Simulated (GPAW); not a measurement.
Two runs on MgSe (F-43m).

It takes space group F-43m (No. 216, cubic). Conventional cell: a = 5.938 Å, b = 5.938 Å, c = 5.938 Å, α = 90.00°, β = 90.00°, γ = 90.00°. Mg has 4 Se at 2.57 Å nearest. Nearest to Se lie 4 Mg at 2.57 Å. Farther neighbours and most contacts between anions are not listed.

```
Mg Se
1.0
     0.00000    2.96893    2.96893
     2.96893    0.00000    2.96893
     2.96893    2.96893    0.00000
Mg Se
1 1
Direct
  0.00000 0.00000 0.00000
  0.25000 0.25000 0.25000
```

The cell and positions are those that the Materials Project relaxed with its own functionals (PBE, PBE+U or r2SCAN), kept fixed. This is not the form that MgSe usually takes at ambient conditions.

The first (GPAW, G0W0 on LDA, PAW, 4×4×4 mesh, 218 bands, screening to 150 eV, Godby-Needs plasmon pole) moved the gap on the mesh from 2.41 eV to 4.01 eV.

Q: What gap does the second give (GPAW, one-shot HSE06 on LDA, PAW, 4×4×4 mesh, static)?

3.54 eV, that is −0.47 eV from the first. A hybrid holds a fixed share of exchange, and no screening is computed.

The 4×4×4 mesh is coarse for this cell, which bears on the long-range parts of exchange and screening.

Wall times in the study that this comes from, which may hold more runs than are used here (GPAW, MgSe, 2 atoms, cutoff 450 eV), all on 4 MPI ranks of Arm Neoverse V2, shared host:

| run | level | k-mesh | bands | screening cutoff | frequencies | wall time |
| --- | --- | --- | --- | --- | --- | --- |
| SCF | LDA | 8×8×8 | – | – | – | 4.3 s |
| states at fixed density | LDA | 4×4×4 | 479 | – | – | 6.2 s |
| G0W0 | LDA | 4×4×4 | 218 | 150 eV | plasmon pole | 39 s |
| hybrid levels | HSE06 on LDA | 4×4×4 | – | – | – | 2.4 s |

Each time is that of one step. Some steps read the files of earlier runs, which need not all be listed here.

[Paths, hosts, dates, memory and timing lines, banners, echoed tables and standing remarks are left out of the program output.]

[Logs are printed without paths, hosts, clocks, repeated set-up lines and the standing remarks that a program may print on its own settings, such as how far it seeks lower states.]

[Runs of the session that timed out or met a known fault of the program may be left out.]

[Hosts, paths, dates, database ids (printed as entryN), source tags and the programs' standing remarks are cut or masked in the printed files.]
